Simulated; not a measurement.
# Bands by layer and vacuum level of the (100) face of CsCl-type AlCo (slab Al4Co3), part 2 of 4

How far below the vacuum do the levels of the (100) face of CsCl-type AlCo (slab Al4Co3) lie, and where along the normal do they sit?

DFT, LDA, plane-wave PAW, default files, scalar-relativistic.

So far. Step 2 (The crystal that the slab is cut from): At this lattice the functional leaves a pressure of -5.4 GPa, which narrows the bands against the functional's own equilibrium. The starting moments died away, so the state found is non-magnetic. At the Fermi level the DOS is 0.62 states/eV a cell, and on the broadened curves Co 3d holds 77 % of the total there.

### 3. Relaxation

System of this step: Al4Co3. The cell holds 7 atoms: 4 Al and 3 Co. Cell: a = 2.819 Å, b = 2.819 Å, c = 21.458 Å, α = 90.0°, β = 90.0°, γ = 90.0°. It derives from AlCo. How the cell was made: not stoichiometric; both faces alike. Regions: L1, 1 atom (1 Al); L2, 1 atom (1 Co); L3, 1 atom (1 Al); mid, 1 atom (1 Co); rest, 3 atoms (2 Al and 1 Co). Vacuum lies along c.

The cut or typed positions aren't at rest, and spectra shift with geometry, so the relaxation comes first. 3 atoms are held to stand for the bulk.

input.yaml reads:

```yaml
crystal:
  lattice:
    - [2.81940321, 0.0, 0.0]
    - [0.0, 2.81940321, 0.0]
    - [0.0, 0.0, 21.45820963]
  atoms:
    - { symbol: Al, position: [1.0, 1.0, 0.697085632] }
    - { symbol: Co, position: [0.5, 0.5, 0.631390422], spin: 2.0 }
    - { symbol: Al, position: [1.0, 1.0, 0.565695211] }
    - { symbol: Co, position: [0.5, 0.5, 0.5], spin: 2.0 }
    - { symbol: Al, position: [1.0, 1.0, 0.434304789] }
    - { symbol: Co, position: [0.5, 0.5, 0.368609578], spin: 2.0 }
    - { symbol: Al, position: [1.0, 1.0, 0.302914368] }
magnetization:
  spin_polarized: true
kpoints:
  mp_grid: { grid: [10, 10, 1] }
scf:
  occupations: { method: fermi_dirac, width: 0.05 }
  n_extra_bands: 8
hamiltonian:
  xc: lda
  pseudopotentials: { kind: paw }
output:
  forces: true
  write_potential: true
  volumetric_format: []
relax:
  f_tol: 0.03
  max_steps: 45
  constraints: [{ sites: [2, 3, 4] }]
```

Run with:

```
dft run input.yaml --threads 2 --pin off --max-ram 6144MiB --backend cpu --events-out ev --progress --plain --runs-dir out
```

Numbers of over 12 decimals in the logs are rounded to 6 here.

Log:

```text
Warning: the band count 40 (scf.n_extra_bands) hosts the net moment |M| = 6.0000 μB (N_el = 63) but caps the reachable moment at 2·n_bands − N_el = 17.0000 μB, below the 42 bands that the automatic rule leaves for it — a moment growing past the seed, or the majority channel's smearing tail, pins there with fewer empty majority states than that count leaves; raise or omit scf.n_extra_bands unless the cap is intended
[...]
Crystal: 7 atoms, lattice volume = 170.572 Å³
Basis set: ecut = 420 eV, 3379 PW (Γ)
Bands: 40, of which v1, the nominal top of the filled ones, is band 32 counted from 1 (31 counted from 0)
Symmetry: 16 space group operations
[...]
k-points: 21 of 100
[...]
Starting moments: Σ|m| = 6 μB on 3 of 7 sites
[...]
SCF iter   1: F=—  HF=-17238.293253 eV  |F-HF|=—  |Δ(HF+E_count)|=         —  Δρ=4.32e-2 (↑4.32e-2 ↓2.87e-2)  dr2=2.63e1  dr2_m=1.28e0  M=3.596 μB ∫|m|=4.589 μB  β_m=0.30  ethr=3.10e-3  ⟨swp⟩=12.5  Hψ=9669  notcnv=0
[...]
spin=Collinear: LDOS preconditioning applied to the charge; magnetization (m = ρ↑ − ρ↓) channel mixes plain (no charge-response kernel on spin).
SCF iter   2: F=—  HF=-17237.427866 eV  |F-HF|=—  |Δ(HF+E_count)|=   8.65e-1  Δρ=2.79e-2 (↑2.79e-2 ↓2.73e-2)  dr2=5.80e0  dr2_m=1.04e0  M=3.400 μB ∫|m|=4.286 μB  β_m=0.48  ethr=3.10e-3  ⟨swp⟩=4.0  Hψ=3065  notcnv=0  defer=70
[...]
SCF iter  21: F=-17242.276322 eV  HF=-17242.276322 eV  |F-HF|=6.22e-9  |Δ(HF+E_count)|=   2.14e-9  Δρ=1.02e-6 (↑1.02e-6 ↓7.60e-7)  dr2=6.83e-9  dr2_m=6.59e-11  M=0.481 μB ∫|m|=0.545 μB  ethr=1.16e-10  ⟨swp⟩=7.7  Hψ=10300  notcnv=0
SCF 1 converged in 21 iterations: F = -17242.276322 eV  dr2 = 6.83e-9
[...]
relax step   1: F+E_penalty+E_count = -17242.27632196 eV  Δ(F+E_penalty+E_count) = +0.000e0 eV  max|allowed force component| = 6.508e-1 eV/Å  Δτ_max = 0.0000 Å  (21 SCF iters, dr2 threshold 2.25e-5 eV, accepted)
[...]
Starting moments: Σ|m| = 6 μB on 3 of 7 sites; this step starts from the density that it was given
[...]
iter 1 solved again at ethr=1.86e-5 eV; its pass at ethr=3.10e-3 eV (dr2=1.17e-2 eV) is discarded
[...]
SCF iter   7: F=-17242.317187 eV  HF=-17242.317194 eV  |F-HF|=7.56e-6  |Δ(HF+E_count)|=   2.73e-6  Δρ=4.59e-5 (↑4.59e-5 ↓3.43e-5)  dr2=8.20e-6  dr2_m=1.21e-7  M=0.587 μB ∫|m|=0.666 μB  ethr=2.86e-8  ⟨swp⟩=10.0  Hψ=14968  notcnv=0
SCF 2 converged in 7 iterations: F = -17242.317187 eV  dr2 = 8.20e-6
relax step   2: F+E_penalty+E_count = -17242.31718664 eV  Δ(F+E_penalty+E_count) = -4.086e-2 eV  max|allowed force component| = 4.965e-1 eV/Å  Δτ_max = 0.0307 Å  (7 SCF iters, dr2 threshold 2.65e-5 eV, accepted)
SCF iter   1: F=—  HF=-17242.320869 eV  |F-HF|=—  |Δ(HF+E_count)|=         —  Δρ=1.46e-2 (↑1.46e-2 ↓1.28e-2)  dr2=1.33e-1  dr2_m=2.79e-1  M=0.720 μB ∫|m|=0.793 μB  β_m=0.30  ethr=9.22e-4  ⟨swp⟩=6.1  Hψ=4806  notcnv=0  defer=25
[...]
SCF iter   9: F=-17242.358375 eV  HF=-17242.358378 eV  |F-HF|=3.04e-6  |Δ(HF+E_count)|=   4.69e-7  Δρ=2.53e-5 (↑2.53e-5 ↓2.28e-5)  dr2=3.36e-6  dr2_m=4.97e-8  M=0.756 μB ∫|m|=0.853 μB  ethr=2.21e-8  ⟨swp⟩=10.4  Hψ=13360  notcnv=0
SCF 3 converged in 9 iterations: F = -17242.358375 eV  dr2 = 3.36e-6
relax step   3: F+E_penalty+E_count = -17242.35837507 eV  Δ(F+E_penalty+E_count) = -4.119e-2 eV  max|allowed force component| = 6.279e-2 eV/Å  Δτ_max = 0.0572 Å  (9 SCF iters, dr2 threshold 1.54e-5 eV, accepted)
SCF iter   1: F=—  HF=-17242.358147 eV  |F-HF|=—  |Δ(HF+E_count)|=         —  Δρ=2.00e-3 (↑2.00e-3 ↓1.76e-3)  dr2=3.04e-3  dr2_m=5.27e-3  M=0.749 μB ∫|m|=0.846 μB  β_m=0.65  ethr=2.78e-5  ⟨swp⟩=2.9  Hψ=3549  notcnv=0  defer=38
[...]
SCF iter  10: F=-17242.358916 eV  HF=-17242.358916 eV  |F-HF|=2.78e-9  |Δ(HF+E_count)|=   1.68e-9  Δρ=7.60e-7 (↑7.32e-7 ↓7.60e-7)  dr2=3.48e-9  dr2_m=3.32e-11  M=0.752 μB ∫|m|=0.849 μB  ethr=9.01e-12  ⟨swp⟩=6.8  Hψ=10793  notcnv=0
SCF 4 converged in 10 iterations: F = -17242.358916 eV  dr2 = 3.48e-9
relax step   4: F+E_penalty+E_count = -17242.35891586 eV  Δ(F+E_penalty+E_count) = -5.408e-4 eV  max|allowed force component| = 1.867e-3 eV/Å  Δτ_max = 0.0083 Å  (10 SCF iters, accepted)
NSCF: frozen V_eff on 21 k-points
the band table was solved once a step of the walk had ended and its energy, with any forces and stress, was formed, with the checks that follow a solve (8194 applications of the Hamiltonian). They found nothing against the state; the energy, forces and stress were not computed again (output.eigenvalues in the input reference)
WARN: The output density's exchange-correlation potential varies sharply where the density is thin. Do not read a vacuum level from v_tot or v_xc, or from such a field of the output density. On a cell that repeats whose density bears no net charge and no dipole along the vacuum's axis use v_es (v_loc + v_h of the components); under efield.dipole_correction with no amplitude use v_es + v_field, which holds any externa [...]
an SCF from ferrimagnetic starting moments (0.00, -2.00, 0.00, 2.00, 0.00, 2.00, 0.00 Bohr magnetons, atom by atom) was not made, so that it is not known whether that order lies lower: the deck asks for what bars it, or types moments that do (magnetization.spin_polarized, in the input reference, names some of the keys), or the run goes by scf.lower_state_search: light, the default, which as a rule tries one only behi [...]
SCF converged after 10 iterations
Magnetization: 0.7519 μB (31.8759 up, 31.1241 down)
Absolute magnetization: 0.8498 μB (∫|ρ↑−ρ↓|, with the PAW one-centre terms)
[...]
Per-site moments (μB) at R_I (Å): [(0.0044354, 0.976310), (0.309075, 0.976310), (-0.00491163, 1.007191), (0.090324, 1.007191), (-0.00491163, 1.007191), (0.309075, 0.976310), (0.0044354, 0.976310)]
Free energy (F): -17242.358916 eV
[...]
Internal energy: -17242.314026 eV  (E = F + TS)
E sigma→0 (E₀):  -17242.336471 eV
Entropy (-TS):   -0.044890 eV (-6.413 meV/atom)
Fermi energy:    4.737931 eV
[...]
--- Forces (eV/Å), atoms counted from 1 ---
  atom   1  Al     0.00000000     0.00000000     0.00100621
  atom   2  Co     0.00000000     0.00000000     0.00186708
  atom   3  Al     0.00000000     0.00000000    -0.11909916
  atom   4  Co    -0.00000000    -0.00000000     0.00000000
  atom   5  Al     0.00000000     0.00000000     0.11909916
  atom   6  Co     0.00000000     0.00000000    -0.00186708
  atom   7  Al     0.00000000     0.00000000    -0.00100621
  max |Σ_I F_I| component: 3.47e-18 eV/Å
--- Band table (eV; the first three rows and the last of 42) ---
  k-point 0 ↑: bands = [... 28 lower, 3.6544, 3.6583, 3.9787, 4.2693, 4.3378, 5.6761, 7.4213, 8.1502, ... 4 higher]
  k-point 1 ↑: bands = [... 28 lower, 3.5525, 3.6538, 3.8835, 4.3190, 4.4661, 5.8419, 7.5910, 8.3288, ... 4 higher]
  k-point 2 ↑: bands = [... 28 lower, 3.3074, 3.6501, 3.6878, 4.4263, 4.7745, 6.2093, 7.1729, 7.3688, ... 4 higher]
  k-point 20 ↓: bands = [... 28 lower, 4.5509, 4.5580, 4.5768, 5.6575, 5.6575, 7.2125, 7.2804, 7.3256, ... 4 higher]
--- Relaxed structure (4 steps of the walk, 4 accepted, 0 SCFs on fresh bases) ---
  F+E_penalty+E_count = -17242.35891586 eV   max|allowed force component| = 1.867e-3 eV/Å
  atoms:
    - { symbol: Al, position: [1.0, 1.0, 0.693624] }
    - { symbol: Co, position: [0.5, 0.5, 0.634176] }
    - { symbol: Al, position: [1.0, 1.0, 0.565695211] }
    - { symbol: Co, position: [0.5, 0.5, 0.5] }
    - { symbol: Al, position: [1.0, 1.0, 0.434304789] }
    - { symbol: Co, position: [0.5, 0.5, 0.365824] }
    - { symbol: Al, position: [1.0, 1.0, 0.306376] }
```

The job ended after 57 s (2 threads of Arm Neoverse V1, shared host; peak memory 0.55 GiB; 1.8 min of CPU time).

Step by step:

| step | energy less that of the first step (eV) | largest force component (eV/Å) |
| --- | --- | --- |
| 1 | 0.0000 | 0.6508 |
| 2 | -0.0409 | 0.4965 |
| 3 | -0.0821 | 0.0628 |
| 4 | -0.0826 | 0.0019 |

The run keeps the 16 symmetry operations that it works with, so distortions that break them were not tested.

The atoms that moved most (Å):

| atom | dx | dy | dz | length |
| --- | --- | --- | --- | --- |
| Al7 | 0.000 | 0.000 | 0.074 | 0.074 |
| Al1 | 0.000 | 0.000 | -0.074 | 0.074 |
| Co2 | 0.000 | 0.000 | 0.060 | 0.060 |
| Co6 | 0.000 | 0.000 | -0.060 | 0.060 |

Numbers from this step:

```
free energy               : -17242.3589 eV
energy at zero smearing   : -17242.3365 eV
smearing term TS          : 0.04489 eV
Fermi energy              : 4.738 eV
magnetization             : 0.7519 μB
absolute magnetization    : 0.8498 μB
site moments              : 0.004435, 0.3091, -0.004912, 0.09032, -0.004912, 0.3091, 0.004435 μB
symmetry operations       : 16
work function, upper face : 3.862 eV
work function, lower face : 3.862 eV
```

The relaxation ends 12 meV an atom lower, with a largest force component of 0.0019 eV/Å on the free atoms.

### 4. Bands by layer

The main run: bands along the zone's path, each state's share in the top and middle regions, the DOS and the planar potential.

input.yaml reads:

```yaml
crystal:
  lattice:
    - [2.81940321, 0.0, 0.0]
    - [0.0, 2.81940321, 0.0]
    - [0.0, 0.0, 21.45820963]
  atoms:
    - { symbol: Al, position: [1.0, 1.0, 0.6936240348] }
    - { symbol: Co, position: [0.5, 0.5, 0.6341759944], spin: 2.0 }
    - { symbol: Al, position: [1.0, 1.0, 0.565695211] }
    - { symbol: Co, position: [0.5, 0.5, 0.5], spin: 2.0 }
    - { symbol: Al, position: [1.0, 1.0, 0.434304789] }
    - { symbol: Co, position: [0.5, 0.5, 0.3658240056], spin: 2.0 }
    - { symbol: Al, position: [1.0, 1.0, 0.3063759652] }
magnetization:
  spin_polarized: true
kpoints:
  mp_grid: { grid: [14, 14, 1] }
scf:
  occupations: { method: fermi_dirac, width: 0.05 }
  n_extra_bands: 8
hamiltonian:
  xc: lda
  pseudopotentials: { kind: paw }
output:
  forces: true
  write_potential: true
  volumetric_format: []
  efg: { contact_densities: true }
  dos:
    projected: true
    de: 0.05
    e_range: [-30, 12]
    method: { smearing: { sigma: 0.15, scheme: gaussian } }
  eigenstates:
    kpoints:
      - [0.5, 0.5, 0.0]
      - [0.475, 0.475, 0.0]
      - [0.45, 0.45, 0.0]
      - [0.425, 0.425, 0.0]
      - [0.4, 0.4, 0.0]
      - [0.375, 0.375, 0.0]
      # [... 40 more points ...]
      - [0.5, 0.42857143, 0.0]
      - [0.5, 0.46428571, 0.0]
    e_range: [-8.0, 4.0]
    unfold:
      supercell_matrix: [[1, 0, 0], [0, 1, 0], [0, 0, 1]]
      layers:
        axis: 3
        edges: [0.119968, 0.400064, 0.406311, 0.593689, 0.599935, 0.880032]
```

Log:

```text
[...]
Crystal: 7 atoms, lattice volume = 170.572 Å³
Basis set: ecut = 420 eV, 3379 PW (Γ)
Bands: 40, of which v1, the nominal top of the filled ones, is band 32 counted from 1 (31 counted from 0)
Symmetry: 16 space group operations
[...]
k-points: 36 of 196
[...]
Starting moments: Σ|m| = 6 μB on 3 of 7 sites
[...]
SCF iter   1: F=—  HF=-17240.360293 eV  |F-HF|=—  |Δ(HF+E_count)|=         —  Δρ=9.64e-2 (↑9.64e-2 ↓7.38e-2)  dr2=2.20e1  dr2_m=1.06e1  M=1.387 μB ∫|m|=1.967 μB  β_m=0.30  ethr=3.10e-3  ⟨swp⟩=12.3  Hψ=16457  notcnv=0
[...]
SCF iter  21: F=-17242.359882 eV  HF=-17242.359882 eV  |F-HF|=5.82e-11  |Δ(HF+E_count)|=  3.27e-11  Δρ=4.14e-8 (↑4.14e-8 ↓2.39e-8)  dr2=1.21e-11  dr2_m=4.49e-13  M=0.935 μB ∫|m|=1.053 μB  ethr=1.00e-12  ⟨swp⟩=5.1  Hψ=13398  notcnv=0
SCF 1 converged in 21 iterations: F = -17242.359882 eV  dr2 = 1.21e-11
[...]
Symmetry: 8 space group operations
SCF iter   1: F=—  HF=-17240.380154 eV  |F-HF|=—  |Δ(HF+E_count)|=         —  Δρ=8.88e-2 (↑8.88e-2 ↓8.12e-2)  dr2=2.21e1  dr2_m=1.04e1  M=0.502 μB ∫|m|=1.947 μB  β_m=0.30  ethr=3.10e-3  ⟨swp⟩=11.6  Hψ=16564  notcnv=0  defer=14
[...]
SCF iter  12: F=—  HF=-17242.355690 eV  |F-HF|=—  |Δ(HF+E_count)|=   7.63e-6  Δρ=2.31e-4 (↑1.26e-4 ↓2.31e-4)  dr2=2.64e-5  dr2_m=4.86e-5  M=0.013 μB ∫|m|=0.739 μB  β_m=0.94  ethr=1.78e-7  ⟨swp⟩=2.0  Hψ=3758  notcnv=0  defer=67
[...]
SCF converged after 21 iterations
an eigenvalue changed by more than its tolerance at an iteration that met the thresholds in force, so the SCF went on 4 times, its first undamped step at iteration 18: the last check found none over its tolerance
Magnetization: 0.9349 μB (31.9675 up, 31.0325 down)
Absolute magnetization: 1.0543 μB (∫|ρ↑−ρ↓|, with the PAW one-centre terms)
[...]
Per-site moments (μB) at R_I (Å): [(0.00680234, 0.976310), (0.372255, 0.976310), (-0.0064124, 1.007191), (0.128480, 1.007191), (-0.0064124, 1.007191), (0.372255, 0.976310), (0.00680234, 0.976310)]
Free energy (F): -17242.359882 eV
[...]
Internal energy: -17242.319190 eV  (E = F + TS)
E sigma→0 (E₀):  -17242.339536 eV
Entropy (-TS):   -0.040692 eV (-5.813 meV/atom)
Fermi energy:    4.743913 eV
[...]
--- Forces (eV/Å), atoms counted from 1 ---
  atom   1  Al     0.00000000     0.00000000    -0.02739193
  atom   2  Co     0.00000000     0.00000000     0.00780802
  atom   3  Al     0.00000000     0.00000000    -0.11945249
  atom   4  Co     0.00000000     0.00000000     0.00000000
  atom   5  Al     0.00000000     0.00000000     0.11945249
  atom   6  Co     0.00000000     0.00000000    -0.00780802
  atom   7  Al     0.00000000     0.00000000     0.02739193
  max |Σ_I F_I| component: 6.94e-18 eV/Å
[...]
atom   1  Al V_zz =    +3.671439   η = 0.0000   by run symmetry: allowed
[...]
atom   2  Co V_zz =    -0.363827   η = 0.0000   by run symmetry: allowed
[...]
atom   3  Al V_zz =    -0.142543   η = 0.0000   by run symmetry: allowed
[...]
atom   4  Co V_zz =    -0.197886   η = 0.0000   by run symmetry: allowed
[...]
atom   5  Al V_zz =    -0.142543   η = 0.0000   by run symmetry: allowed
[...]
atom   6  Co V_zz =    -0.363827   η = 0.0000   by run symmetry: allowed
[...]
atom   7  Al V_zz =    +3.671439   η = 0.0000   by run symmetry: allowed
[...]
--- Band table (eV; the first three rows and the last of 72) ---
  k-point 0 ↑: bands = [... 28 lower, 3.6521, 3.6559, 3.9864, 4.2479, 4.3190, 5.6685, 7.4151, 8.1382, ... 4 higher]
  k-point 1 ↑: bands = [... 28 lower, 3.5990, 3.6454, 3.9366, 4.2747, 4.3872, 5.7555, 7.5057, 8.2301, ... 4 higher]
  k-point 2 ↑: bands = [... 28 lower, 3.4561, 3.6625, 3.8021, 4.3402, 4.5670, 5.9875, 7.7069, 8.3962, ... 4 higher]
  k-point 35 ↓: bands = [... 28 lower, 4.6127, 4.6277, 4.6367, 5.6794, 5.6794, 7.2321, 7.3071, 7.3484, ... 4 higher]
```

Wall time 91 s (2 threads); peak memory 0.65 GiB.

This step gave:

```yaml
free_energy: -17242.3599 eV
energy_at_zero_smearing: -17242.3395 eV
smearing_term_ts: 0.04069 eV
fermi_energy: 4.744 eV
magnetization: 0.9349 μB
absolute_magnetization: 1.054 μB
site_moments: 0.006802, 0.3723, -0.006412, 0.1285, -0.006412, 0.3723, 0.006802 μB
share_of_occupied_states_in_no_projected_shell: 0.0162 of the occupied states in the window
dos_at_the_fermi_level: 4.967 states/eV/cell
work_function_upper_face: 3.842 eV
work_function_lower_face: 3.842 eV
```

A(k,E), total, spin up over k along the path and E. Zero: Fermi level.

Ten even steps from '0' (0.0 eV⁻¹) to '9' (8.4 eV⁻¹), each cell a mean:
```
112445212101110001120000011331
665322220011111200001111100045
631220220000000020000000000246
012103101000000021000000002210
022122100111011113000000031100
311231010001110002310002311133
022311102100000122455554243310
443110012233333322234444565444
864212000235654322222223312468
014764578998889986554566555420
123479997776566678877643244221
443112233110000123457888754444
643346864322222344564444222246
356787445555555553100001345543
555311110122222103410001212555
222200011000000011211221134322
111111000110001100021122432111
232011100001110000024333222332
001101010000000001112223322000
000111001100000010012442100000
000010100011111100101100000000
000011010000000001010000000000
```
Columns: k along the path (Å⁻¹) from 0 to 3.80; rows upwards: E (eV) from -7.7 to 3.49.

A(k,E), total, spin dn over k along the path and E. Zero: Fermi level.

Values in eV⁻¹, 12 rows by 16 columns, each cell a mean:
```
3.8 3.7 3.3 2.0 1.3 1.1 1.7 1.4 1.1 0.4 0.8 1.0 1.0 1.0 1.2 3.7
2.4 1.7 1.7 1.6 1.0 0.2 0.2 0.2 1.1 0.5 0.1 0.1 0.1 0.3 1.9 2.5
1.7 1.8 2.1 1.3 0.5 1.0 1.0 1.0 1.0 2.4 0.5 0.3 0.9 2.0 1.3 1.7
3.0 2.4 1.1 1.1 1.8 1.9 1.6 1.8 2.0 2.4 4.6 4.8 4.3 3.9 3.9 2.9
3.7 4.0 2.0 1.3 1.7 4.6 5.6 5.2 3.4 2.0 2.0 2.2 3.4 3.0 3.1 3.7
1.6 2.9 5.8 6.9 7.0 4.8 4.2 4.4 5.9 6.4 6.1 5.8 4.8 4.6 3.2 1.6
4.4 2.4 3.1 5.3 4.5 3.4 3.0 3.1 3.2 3.8 4.2 4.5 3.9 2.2 2.4 4.4
4.3 5.0 4.2 1.9 1.4 1.8 2.1 2.1 2.2 2.4 1.0 0.3 1.0 2.9 4.1 4.3
1.5 1.9 0.8 0.3 1.0 0.5 0.3 0.3 1.0 1.1 1.4 1.3 1.6 2.7 2.9 1.5
1.9 1.5 1.1 0.9 0.1 0.7 1.0 0.9 0.2 0.5 2.1 2.8 2.6 2.3 1.9 1.9
0.1 0.9 1.1 0.8 1.0 0.4 0.1 0.2 0.9 0.8 1.2 2.8 2.7 1.3 0.3 0.1
0.0 0.1 1.0 0.7 0.4 0.6 1.0 0.8 0.3 0.8 1.2 0.4 0.2 0.1 0.0 0.0
```
Columns: k along the path (Å⁻¹) from 0 to 3.80; rows upwards: E (eV) from -7.7 to 3.49.

A(k,E), top over k along the path and E. Zero: Fermi level.

Values in eV⁻¹, 12 rows by 16 columns, each cell a mean:
```
2.45 2.38 2.20 1.46 0.92 0.73 0.87 0.82 0.69 0.39 0.59 0.55 0.57 0.60 0.83 2.44
2.05 1.24 1.18 1.14 0.64 0.10 0.14 0.11 0.70 0.25 0.07 0.10 0.09 0.17 1.52 2.14
0.83 1.14 1.47 0.93 0.30 0.58 0.53 0.56 0.69 1.42 0.28 0.16 0.57 1.74 0.85 0.82
1.35 1.61 0.91 0.80 1.23 1.11 0.83 0.96 1.28 1.98 3.31 3.16 2.88 2.05 2.06 1.29
2.69 1.98 1.07 0.69 0.78 2.29 3.49 2.94 1.54 0.95 1.19 1.60 2.00 1.97 2.09 2.75
1.00 2.00 3.37 4.04 4.75 4.14 3.41 3.74 4.39 4.20 3.83 3.54 2.91 2.49 1.82 1.00
2.83 1.83 2.33 3.11 2.17 1.37 1.18 1.24 1.55 2.31 2.84 3.04 2.77 1.94 1.75 2.85
2.34 2.94 2.57 1.81 1.73 1.92 1.79 1.89 2.02 1.78 0.65 0.20 0.66 1.97 2.77 2.34
0.72 1.02 0.48 0.22 0.70 0.39 0.43 0.34 0.65 0.71 0.97 0.80 1.06 1.64 1.42 0.71
1.43 1.00 0.72 0.47 0.09 0.52 0.70 0.66 0.18 0.25 1.27 2.08 1.85 1.35 1.28 1.44
0.07 0.47 0.72 0.49 0.54 0.23 0.08 0.12 0.48 0.52 0.76 1.33 1.27 0.63 0.15 0.06
0.02 0.04 0.55 0.52 0.26 0.37 0.53 0.48 0.16 0.50 0.66 0.17 0.08 0.04 0.03 0.02
```
Columns: k along the path (Å⁻¹) from 0 to 3.80; rows upwards: E (eV) from -7.7 to 3.49.

A(k,E), middle over k along the path and E. Zero: Fermi level.

Ten even steps from '0' (0.0 eV⁻¹) to '9' (7.7 eV⁻¹), each cell a mean:
```
013334101100000000010000111210
342111110000000100001111000023
310110110000000010000000000023
011101101000000021000000000110
121011100011111102100000000101
311120000000000000210000002233
121200101000000001123333444311
542010000111111111111111221145
445311001467776543222224312444
012675699754445566554455445310
123347742222223344445433343211
332110123211111123345655322233
421124654444444443333343211124
334575212222222232000000232233
566310110001110002210000102665
322100001000000010101110024433
001110000100000100021111232000
111011100000000000022111221111
001100010000000001102113322000
000100001100000010001443200000
000010000011111000002100000000
000011000000000000010000000000
```
Columns: k along the path (Å⁻¹) from 0 to 3.80; rows upwards: E (eV) from -7.7 to 3.49.

[end of part 2 of 4]

[Logs are printed without paths, hosts, clocks, repeated set-up lines and the standing remarks that a program may print on its own settings, such as how far it seeks lower states.]

[Hosts, paths, dates, database ids (printed as entryN), source tags and the programs' standing remarks are cut or masked in the printed files.]

[Maps of the electrostatic potential energy from the program leave out the sawtooth potential of an applied field or a dipole correction, so their vacuum need not be flat; work functions include it.]
